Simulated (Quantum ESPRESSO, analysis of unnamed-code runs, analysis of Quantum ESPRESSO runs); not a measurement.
## Reproducing a measured charge-transition level: Ti on the Ga site in GaAs (Quantum ESPRESSO)

Aim: the charge-transition level of the Ti on the Ga site in GaAs, to be set beside the measurement. Set-up: PBE, JTH 2.0 PBE, 32-site cell, PBE lattice, k: the single point 1/4 1/4 1/4 then 2x2x2 shifted, dielectric constants 10.9 and 12.9 (handbook). The model is a cell of 32 host atoms with 1 Ga taken out and 1 Ti put in. The level is the Fermi energy at which two charge states have equal formation energy, after a correction for the images of the charge. Other potentials or another program check that the number doesn't hang on one set of files.

**The experiment.** (+1/0) level below the conduction-band bottom: 0.9 eV, by DLTS; Ti(4+/3+) donor level, value from Fig. 2 (“Band-Edge Hydrostatic Deformation Potentials in III-V Semiconductors”, 1987, D. D. Nolte, W. Walukiewicz, and E. E. Haller). The runs below try to reproduce this.

Method: Quantum ESPRESSO plane-wave DFT, PBE, JTH 2.0 PBE potentials; relaxation of all atoms of a defect supercell, in Quantum ESPRESSO 7.5.

### Step 1. The structure

The cell holds 32 atoms: 15 Ga, 1 Ti and 16 As. Cell: a = 9.947 Å, b = 9.947 Å, c = 9.947 Å, α = 109.5°, β = 109.5°, γ = 109.5°. It derives from GaAs (space group F-43m). Nearest the centre at fractional (0.250, 0.500, 0.250): Ti7 at 0.05 Å, As19 at 2.47 Å, As23 at 2.47 Å, As22 at 2.52 Å, As28 at 2.52 Å, Ga10 at 4.01 Å, Ga1 at 4.01 Å, Ga12 at 4.04 Å. The cell carries charge +1.

The host's primitive cell comes from a first run (Quantum ESPRESSO plane-wave DFT, PBE, JTH 2.0 PBE potentials; relaxation of cell and atoms of a defect-free cell): vectors of 4.061, 4.061 and 4.061 Å. That is 23.68 Å³ an atom, 4.8 % over the diffraction cell's volume. The supercell is built on it.

### Step 2. Relaxation, charge +1

Every later number rests on the structure around the defect, so the atoms are relaxed at the host's lattice first.

Contents of pw.in:

```
&CONTROL
  calculation = 'relax'
  prefix = 'pwscf'
  outdir = './tmp'
  pseudo_dir = './pseudo'
  tprnfor = .true.
  disk_io = 'low'
  nstep = 70
  forc_conv_thr = 0.00078
  etot_conv_thr = 0.0001
/
&SYSTEM
  ibrav = 0
  nat = 32
  ntyp = 3
  ecutwfc = 36
  ecutrho = 216
  nbnd = 227
  occupations = 'smearing'
  smearing = 'fd'
  degauss = 0.00073499
  tot_charge = 1
  nosym = .true.
/
&ELECTRONS
  conv_thr = 3d-08
  electron_maxstep = 100
  mixing_beta = 0.5
/
&IONS
  ion_dynamics = 'bfgs'
/
ATOMIC_SPECIES
Ga    69.7230 Ga.GGA_PBE-JTH.UPF
Ti    47.8670 Ti.GGA_PBE-JTH.UPF
As    74.9216 As.GGA_PBE-JTH.UPF
CELL_PARAMETERS angstrom
  -5.7429834146    5.7429834146   -5.7429834146
   5.7429834146    5.7429834146    5.7429834146
   5.7429834146   -5.7429834146   -5.7429834146
ATOMIC_POSITIONS crystal
Ga     0.0041757633    0.0057593585    0.0020233920
Ga     0.0009149931    0.2485723281    0.7451869861
Ga    -0.0024355641    0.4987876230    0.5034004838
Ga    -0.0031752622    0.7529531621    0.2494600655
Ga     0.2496718668    0.0022249883    0.7551179541
Ga     0.2453828242    0.2454610755    0.4943725992
Ti     0.2530074659    0.4982609595    0.2535675394
Ga     0.2482749460    0.7532269622   -0.0024005417
Ga     0.4944783741   -0.0015434766    0.4957413915
Ga     0.4966577115    0.2528059782    0.2498625689
Ga     0.4960841158    0.5004198081   -0.0043305035
Ga     0.5016217045    0.7461260532    0.7472481571
Ga     0.7487048185    0.0029717491    0.2540949522
Ga     0.7441021504    0.2485795512   -0.0024372662
Ga     0.7532798132    0.5022356167    0.7560550540
Ga     0.7533730962    0.7495366765    0.4972857918
As     0.0050629688    0.0047052627    0.7552503278
As    -0.0031808442    0.2508566062    0.4955922641
As     0.0018341572    0.5024178732    0.2468324181
As    -0.0060689711    0.7478059313   -0.0030435745
As     0.2539494797   -0.0018349835    0.5021070311
As     0.2464227681    0.2440322964    0.2457178490
As     0.2537240193    0.4979391173    0.0020846346
As     0.2513747655    0.7530736587    0.7558353725
As     0.5009089325    0.0048546137    0.2491815469
As     0.4967267844    0.2446425180   -0.0052887877
As     0.4941019447    0.4963767331    0.7481188810
As     0.5059427755    0.7515954935    0.5027109628
As     0.7444713960   -0.0007018775   -0.0031296652
As     0.7540106075    0.2520565757    0.7482091591
As     0.7550410845    0.5018582858    0.5051166810
As     0.7456037335    0.7445330895    0.2484104939
K_POINTS crystal
1
0.25 0.25 0.25 1.0
```

Started as:

```sh
$ OMP_NUM_THREADS=1 mpirun -n 4 pw.x -in pw.in > pw.out
```

Log:

```text
This program is part of the open-source Quantum ESPRESSO suite
     for quantum simulation of materials; please cite
         "P. Giannozzi et al., J. Phys.:Condens. Matter 21 395502 (2009);
         "P. Giannozzi et al., J. Phys.:Condens. Matter 29 465901 (2017);
         "P. Giannozzi et al., J. Chem. Phys. 152 154105 (2020);
          URL
     in publications or presentations arising from this work. More details at

     file Ga.GGA_PBE-JTH.UPF: wavefunction(s)  0S 4P 0P 3D 0D renormalized
     file Ti.GGA_PBE-JTH.UPF: wavefunction(s)  4S 3P 0P 3D 0D renormalized
     file As.GGA_PBE-JTH.UPF: wavefunction(s)  4S 0S 0P 3D 0D renormalized

     Subspace diagonalization in iterative solution of the eigenvalue problem:
     one sub-group per band group will be used
     scalapack distributed-memory algorithm (size of sub-group:  2*  2 procs)

     --------------------
     sticks:   dense  smooth     PW     G-vecs:    dense   smooth      PW
     Min        1428     952    258                68492    37369    5274
     Max        1429     954    260                68494    37370    5275
     Sum        5713    3811   1035               273971   149477   21097

     Using Slab Decomposition

     bravais-lattice index     =            0
     lattice parameter (alat)  =      18.7974  a.u.
     unit-cell volume          =    5112.9233 (a.u.)^3
     number of atoms/cell      =           32
     number of atomic types    =            3
     number of electrons       =       446.00
     number of Kohn-Sham states=          227
     kinetic-energy cutoff     =      36.0000  Ry
     charge density cutoff     =     216.0000  Ry
     scf convergence threshold =      3.0E-08
     mixing beta               =       0.5000
     number of iterations used =            8  plain     mixing
     energy convergence thresh.=      1.0E-04
     force convergence thresh. =      7.8E-04
     Exchange-correlation= SLA PW PBX PBC
                           (   1   4   3   4   0   0   0)
     nstep                     =           70

     celldm(1)=  18.797369  celldm(2)=   0.000000  celldm(3)=   0.000000
     celldm(4)=   0.000000  celldm(5)=   0.000000  celldm(6)=   0.000000

     crystal axes: (cart. coord. in units of alat)
               a(1) = (  -0.577350   0.577350  -0.577350 )
               a(2) = (   0.577350   0.577350   0.577350 )
               a(3) = (   0.577350  -0.577350  -0.577350 )

     reciprocal axes: (cart. coord. in units 2 pi/alat)
               b(1) = (  0.000000  0.866025 -0.866025 )
               b(2) = (  0.866025  0.866025 -0.000000 )
               b(3) = (  0.866025  0.000000 -0.866025 )

     PseudoPot. # 1 for Ga read from file:
     Ga.GGA_PBE-JTH.UPF
     Pseudo is Projector augmented-wave + core cor, Zval = 13.0
     Generated using ATOMPAW code
     Shape of augmentation charge: BESSEL
     Using radial grid of 1052 points,  6 beta functions with:
                l(1) =   0
                l(2) =   0
                l(3) =   1
                l(4) =   1
                l(5) =   2
                l(6) =   2
     Q(r) pseudized with 0 coefficients

     PseudoPot. # 2 for Ti read from file:
     Ti.GGA_PBE-JTH.UPF
     Pseudo is Projector augmented-wave + core cor, Zval = 12.0
     Generated using ATOMPAW code
     Shape of augmentation charge: BESSEL
     Using radial grid of 1024 points,  6 beta functions with:
                l(1) =   0
                l(2) =   0
                l(3) =   1
                l(4) =   1
                l(5) =   2
                l(6) =   2
     Q(r) pseudized with 0 coefficients

     PseudoPot. # 3 for As read from file:
     As.GGA_PBE-JTH.UPF
     Pseudo is Projector augmented-wave + core cor, Zval = 15.0
     Generated using ATOMPAW code
     Shape of augmentation charge: BESSEL
     Using radial grid of 1057 points,  6 beta functions with:
                l(1) =   0
                l(2) =   0
                l(3) =   1
                l(4) =   1
                l(5) =   2
                l(6) =   2
     Q(r) pseudized with 0 coefficients

     atomic species   valence    mass     pseudopotential
     Ga               13.00    69.72300     Ga( 1.00)
     Ti               12.00    47.86700     Ti( 1.00)
     As               15.00    74.92160     As( 1.00)

     No symmetry found

   Cartesian axes

     site n.     atom                  positions (alat units)
         1        Ga     tau(   1) = (   0.0020825   0.0045678  -0.0002539  )
         2        Ga     tau(   2) = (   0.5732189  -0.2861923  -0.2872489  )
         3        Ga     tau(   3) = (   0.5800197  -0.0040694  -0.0012571  )
         4        Ga     tau(   4) = (   0.5805768   0.2888586   0.2925251  )
         5        Ga     tau(   5) = (   0.2931040  -0.2905348  -0.5788311  )
         6        Ga     tau(   6) = (   0.2854713  -0.0020373  -0.2853810  )
         7        Ti     tau(   7) = (   0.2879945   0.2873477  -0.0048001  )
         8        Ga     tau(   8) = (   0.2901482   0.5796033   0.2929201  )
         9        Ga     tau(   9) = (  -0.0001619  -0.0016203  -0.5725948  )
        10        Ga     tau(  10) = (   0.0034704   0.2884448  -0.2850461  )
        11        Ga     tau(  11) = (   0.0000030   0.5778320   0.0050034  )
        12        Ga     tau(  12) = (   0.5725886   0.2889636  -0.2902593  )
        13        Ga     tau(  13) = (  -0.2838474   0.2872789  -0.5772510  )
        14        Ga     tau(  14) = (  -0.2874973   0.5745322  -0.2846829  )
        15        Ga     tau(  15) = (   0.2915682   0.2883636  -0.5814490  )
        16        Ga     tau(  16) = (   0.2848931   0.5805973  -0.2893230  )
        17        As     tau(  17) = (   0.4358375  -0.4304043  -0.4362505  )
        18        As     tau(  18) = (   0.4327989  -0.1431347  -0.1394617  )
        19        As     tau(  19) = (   0.4315209   0.1486213   0.1465034  )
        20        As     tau(  20) = (   0.4334927   0.4299992   0.4370071  )
        21        As     tau(  21) = (   0.1422144  -0.1443333  -0.4375689  )
        22        As     tau(  22) = (   0.1404851   0.1412991  -0.1432454  )
        23        As     tau(  23) = (   0.1422012   0.4327693   0.1397941  )
        24        As     tau(  24) = (   0.7260377   0.1435368  -0.1467258  )
        25        As     tau(  25) = (  -0.1425321   0.1481377  -0.4302621  )
        26        As     tau(  26) = (  -0.1485944   0.4310832  -0.1424874  )
        27        As     tau(  27) = (   0.4332400   0.1399265  -0.4306133  )
        28        As     tau(  28) = (   0.4320680   0.4357997  -0.1484126  )
[...]
atom   12 type  1   force =     0.00043055    0.00024402   -0.00055499
     atom   13 type  1   force =    -0.00056389    0.00019116    0.00023175
     atom   14 type  1   force =     0.00008101   -0.00021519    0.00002612
     atom   15 type  1   force =     0.00030781    0.00010906    0.00009435
     atom   16 type  1   force =     0.00005918    0.00010304   -0.00001890
[...]
Total force =     0.004017     Total SCF correction =     0.000024
     Energy error            =      4.3E-05 Ry
     Gradient error          =      1.1E-03 Ry/Bohr

     number of scf cycles    =  14
     number of bfgs steps    =  13

     energy             old  =  -10062.2722661827 Ry
     energy             new  =  -10062.2723095933 Ry

     CASE: energy            _new < energy            _old

     new trust radius        =       0.0063881129 bohr
     new conv_thr            =       0.0000000003 Ry

ATOMIC_POSITIONS (crystal)
Ga              -0.0031074966       -0.0021430357       -0.0031638827
Ga              -0.0032272153        0.2472443821        0.7469497399
Ga              -0.0000735873        0.4996052543        0.5022539671
Ga              -0.0002718330        0.7528823749        0.2495698803
Ga               0.2503018866        0.0000677942        0.7504262505
Ga               0.2493113245        0.2497232894        0.5021059237
Ti               0.2495202854        0.5000942316        0.2496389978
Ga               0.2490988740        0.7530049572       -0.0000126416
Ga               0.4992942083        0.0023173264        0.4994524689
Ga               0.5024404338        0.2508524391        0.2499041985
Ga               0.5020544951        0.5002311414        0.0000525187
Ga               0.4989589420        0.7492886664        0.7516923144
Ga               0.7488040519       -0.0000828353        0.2493415272
Ga               0.7471478913        0.2471659316       -0.0031597356
Ga               0.7492443708        0.4998508496        0.7493076199
Ga               0.7525350087        0.7502334470        0.4996247371
[...]
NEW-OLD atomic charge density approx. for the potential

     Check: negative core charge=   -0.000005

     Self-consistent Calculation

     iteration #  1     ecut=    36.00 Ry     beta= 0.50
     Davidson diagonalization with overlap
     ethr =  1.00E-06,  avg # of iterations =  5.0

     Threshold (ethr) on eigenvalues was too large:
     Diagonalizing with lowered threshold

     Davidson diagonalization with overlap
     ethr =  3.77E-09,  avg # of iterations =  7.0

     total energy              =  -10062.27233303 Ry
     estimated scf accuracy    <       0.00001353 Ry

     iteration #  2     ecut=    36.00 Ry     beta= 0.50
     Davidson diagonalization with overlap
     ethr =  3.03E-09,  avg # of iterations =  7.0

     total energy              =  -10062.27232699 Ry
     estimated scf accuracy    <       0.00011958 Ry

     iteration #  3     ecut=    36.00 Ry     beta= 0.50
     Davidson diagonalization with overlap
     ethr =  3.03E-09,  avg # of iterations =  8.0

     total energy              =  -10062.27233908 Ry
     estimated scf accuracy    <       0.00001178 Ry

     iteration #  4     ecut=    36.00 Ry     beta= 0.50
     Davidson diagonalization with overlap
     ethr =  2.64E-09,  avg # of iterations =  6.0

     total energy              =  -10062.27234045 Ry
     estimated scf accuracy    <       0.00000061 Ry

     iteration #  5     ecut=    36.00 Ry     beta= 0.50
     Davidson diagonalization with overlap
     ethr =  1.37E-10,  avg # of iterations =  5.0

     total energy              =  -10062.27234069 Ry
     estimated scf accuracy    <       0.00000008 Ry

     iteration #  6     ecut=    36.00 Ry     beta= 0.50
     Davidson diagonalization with overlap
     ethr =  1.83E-11,  avg # of iterations =  4.0

     total energy              =  -10062.27234072 Ry
     estimated scf accuracy    <          9.9E-09 Ry

     iteration #  7     ecut=    36.00 Ry     beta= 0.50
     Davidson diagonalization with overlap
     ethr =  2.21E-12,  avg # of iterations =  5.0

     total energy              =  -10062.27234073 Ry
     estimated scf accuracy    <          2.6E-09 Ry

     iteration #  8     ecut=    36.00 Ry     beta= 0.50
     Davidson diagonalization with overlap
     ethr =  5.89E-13,  avg # of iterations =  4.0

     total energy              =  -10062.27234073 Ry
     estimated scf accuracy    <          3.8E-10 Ry

     iteration #  9     ecut=    36.00 Ry     beta= 0.50
     Davidson diagonalization with overlap
     ethr =  1.00E-13,  avg # of iterations =  3.0

     End of self-consistent calculation

          k = 0.4330 0.4330-0.4330 ( 18720 PWs)   bands (ev):

[...]
-3.7075  -3.7071  -3.5236  -2.4647  -2.4639  -2.4629  -2.4623  -2.4619
    -2.4607  -2.4585  -2.4580  -2.4212  -2.4200  -2.4179  -2.1964   1.9264
     1.9304   1.9312   1.9468   1.9475   1.9583   1.9596   1.9607   1.9928
     1.9939   1.9975   3.2882   3.9788   3.9797   3.9805   4.6321   4.9128
     4.9134   4.9551   4.9572   4.9578   4.9993   5.0009   5.0011   5.1924
     5.1927   5.1935   5.7029   6.0774   6.0789   6.1126   6.1281   6.1286
     6.1295   6.1477   6.1488   6.1496   6.2111   6.2123   6.2130   7.0956
     7.0975   7.0982   7.3342   7.3357   7.4122   7.4132   7.4138   8.6049
     8.6058   9.3268   9.3290

     the Fermi energy is     8.0490 ev

!    total energy              =  -10062.27234073 Ry
     total all-electron energy =    -10062.272341 Ry
     estimated scf accuracy    <          3.8E-11 Ry
     smearing contrib. (-TS)   =       0.00000000 Ry
     internal energy E=F+TS    =  -10062.27234073 Ry

     The total energy is F=E-TS. E is the sum of the following terms:
     one-electron contribution =   -4681.05450870 Ry
     hartree contribution      =    1988.89532255 Ry
     xc contribution           =    -636.73944336 Ry
     ewald contribution        =   -3110.89269381 Ry
     one-center paw contrib.   =   -3622.48101742 Ry

     convergence has been achieved in   9 iterations

     Forces acting on atoms (cartesian axes, Ry/au):

[...]
atom   25 type  3   force =    -0.00029768    0.00032832   -0.00011466
     atom   26 type  3   force =    -0.00059752   -0.00053752   -0.00003132
     atom   27 type  3   force =    -0.00013725   -0.00006387    0.00008646
     atom   28 type  3   force =    -0.00007626    0.00016969    0.00000431
     atom   29 type  3   force =     0.00014709   -0.00000841    0.00009430
     atom   30 type  3   force =    -0.00002392    0.00018402    0.00003582
     atom   31 type  3   force =    -0.00003502   -0.00007533   -0.00005722
     atom   32 type  3   force =     0.00024851   -0.00013117   -0.00019470

     Total force =     0.002523     Total SCF correction =     0.000036
     Energy error            =      3.1E-05 Ry
     Gradient error          =      7.2E-04 Ry/Bohr

     bfgs converged in  15 scf cycles and  14 bfgs steps
     (criteria: energy <  1.0E-04 Ry, force <  7.8E-04 Ry/Bohr)

     End of BFGS Geometry Optimization

     Final energy             =  -10062.2723407291 Ry

     File ./tmp/pwscf.bfgs deleted, as requested
Begin final coordinates

ATOMIC_POSITIONS (crystal)
[...]
As               0.5000728792        0.0005365225        0.2497131999
As               0.4992909946        0.2496357657       -0.0009305061
As               0.5002666975        0.4996913382        0.7497997275
As               0.4999433210        0.7501353022        0.4998196675
As               0.7490047225       -0.0005523747        0.0000878289
As               0.7492266443        0.2506848815        0.7492840063
As               0.7501828572        0.5003528357        0.5007548545
As               0.7497228004        0.7511943747        0.2495174962
End final coordinates

=------------------------------------------------------------------------------=
   JOB DONE.
=------------------------------------------------------------------------------=
```

Run time: 21 min. Hardware: 4 MPI ranks of Arm Neoverse V2, shared host; peak memory 1.4 GiB; 85 min of CPU time.

Relaxation path:

```
step  energy less that of the first step (eV)
   0                                   0.0000
   1                                  -0.1846
   2                                  -0.3076
   3                                  -0.3585
   4                                  -0.3624
   5                                  -0.3666
   6                                  -0.3716
   7                                  -0.3754
   8                                  -0.3765
   9                                  -0.3778
  10                                  -0.3794
  11                                  -0.3802
  12                                  -0.3807
  13                                  -0.3813
  14                                  -0.3817
```

The atoms that moved most (Å):

```
atom      dx      dy      dz  length
 Ga1  -0.033  -0.057   0.026   0.071
Ga10  -0.044   0.022  -0.045   0.066
Ga12   0.059  -0.023   0.008   0.064
 Ga6   0.046   0.003  -0.042   0.063
Ga11  -0.010   0.008  -0.061   0.062
As32   0.021   0.056   0.008   0.060
As23   0.022   0.002   0.052   0.057
Ga15  -0.029   0.002   0.048   0.056
```

The relaxed structure:

```
CELL_PARAMETERS angstrom
-5.74298 5.74298 -5.74298
5.74298 5.74298 5.74298
5.74298 -5.74298 -5.74298
ATOMIC_POSITIONS crystal
Ga 0.99689 0.99786 0.99684
Ga 0.99677 0.24724 0.74695
Ga 0.99993 0.49961 0.50225
Ga 0.99973 0.75288 0.24957
Ga 0.25030 0.00007 0.75043
Ga 0.24931 0.24972 0.50211
Ti 0.24952 0.50009 0.24964
Ga 0.24910 0.75300 0.99999
Ga 0.49929 0.00232 0.49945
Ga 0.50244 0.25085 0.24990
Ga 0.50205 0.50023 0.00005
Ga 0.49896 0.74929 0.75169
Ga 0.74880 0.99992 0.24934
Ga 0.74715 0.24717 0.99684
Ga 0.74924 0.49985 0.74931
Ga 0.75254 0.75023 0.49962
As 0.00087 0.00007 0.74949
As 0.99831 0.24857 0.49861
As 0.99929 0.50007 0.24945
As 0.99810 0.74945 0.99851
As 0.24945 0.99992 0.50097
As 0.24945 0.24987 0.24966
As 0.24938 0.50004 0.99943
As 0.24946 0.75058 0.74980
As 0.50007 0.00054 0.24971
As 0.49929 0.24964 0.99907
As 0.50027 0.49969 0.74980
As 0.49994 0.75014 0.49982
As 0.74900 0.99945 0.00009
As 0.74923 0.25068 0.74928
As 0.75018 0.50035 0.50075
As 0.74972 0.75119 0.24952
```

Neighbours of Ti7 at the end:

```
atom  distance (Å)
As23         2.488
As19         2.488
As22         2.489
As28         2.489
Ga12         4.078
Ga11         4.078
Ga10         4.079
 Ga3         4.079
 Ga9         4.079
 Ga1         4.079
Ga14         4.080
 Ga8         4.082
 Ga4         4.082
 Ga2         4.083
 Ga6         4.084
Ga16         4.085
```

First to last step the energy falls by 0.382 eV; the largest move, 0.07 Å, is that of Ga1. Judged within 0.08 Å, the space group went from P1 to I-43m.

[end of part 1 of 4]

[Logs are printed without paths, hosts, clocks, repeated set-up lines and the standing remarks that a program may print on its own settings, such as how far it seeks lower states.]

[Hosts, paths, dates, database ids (printed as entryN), source tags and the programs' standing remarks are cut or masked in the printed files.]

[For some hosts the program warned that the k-mesh of the response run may be too coarse for force constants and the static dielectric constant; such warnings are not shown here.]
